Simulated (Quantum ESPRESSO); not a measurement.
Computed results, one entry a study.

```xyz
2
Lattice="0.000 2.775 2.775 2.775 0.000 2.775 2.775 2.775 0.000" Properties=species:S:1:pos:R:3 pbc="T T T" subject="LuAs (Fm-3m): zone-centre phonons" method="DFT LDA, scalar-relativistic, plane waves, JTH PAW pseudopotentials" program="Quantum ESPRESSO 7.5" settings_of_one_run="cutoff 40 Ry, 10×10×10 k-mesh, Marzari-Vanderbilt occupations, smearing width 0.02 Ry, response threshold 1.00e-18, q point (0, 0, 0)" notes="Spin-orbit coupling is left out, which can matter for the heavy elements here. In a metal the frequencies hang on the k mesh and the smearing, most of all near Kohn anomalies. The structure comes from a database and need not be the phase that is stable at ambient conditions." space_group_after_relaxation="Fm-3m" volume_per_atom="21.4 Å³" highest_optical_zone_centre_mode_no_lo_to_term="187.7 cm⁻¹" imaginary_optical_modes_at_the_zone_centre_no_q_mesh_in_this_session="none"
Lu    2.775    2.775    2.775
As    0.000    0.000    0.000
```

Wall times in the study that this comes from, which may hold more runs than are used here (LDA, LuAs, 2 atoms), on shared hosts:

| program | run | k-mesh | cutoff | hardware | runs | wall time |
| --- | --- | --- | --- | --- | --- | --- |
| Quantum ESPRESSO's pw.x | SCF | 6×6×6 | 40 Ry | 4 MPI ranks of Arm Neoverse V1 | 1 | 10 s |
| Quantum ESPRESSO's pw.x | cell relaxation | 10×10×10 | 48 Ry | 4 MPI ranks of Arm Neoverse V1 | 1 | 4.4 min |
| Quantum ESPRESSO's pw.x | SCF | 10×10×10 | 40 Ry | 4 MPI ranks of Arm Neoverse V1 | 1 | 24 s |
| Quantum ESPRESSO's ph.x | phonons by linear response | 10×10×10 | 40 Ry | 4 MPI ranks of Arm Neoverse V1 | 1 | 5.1 min |
| Quantum ESPRESSO's dynmat.x | zone-centre modes, IR and Raman | 10×10×10 | 40 Ry | 1 thread of Arm Neoverse V1 | 3 | 0.47 to 0.48 s each |

Each time is that of one step. Some steps read the files of earlier runs, which need not all be listed here.

[Host names and launcher messages were left out of these logs when they were recorded.]

[Logs are printed without paths, hosts, clocks, repeated set-up lines and the standing remarks that a program may print on its own settings, such as how far it seeks lower states.]

[Hosts, paths, dates, database ids (printed as entryN), source tags and the programs' standing remarks are cut or masked in the printed files.]
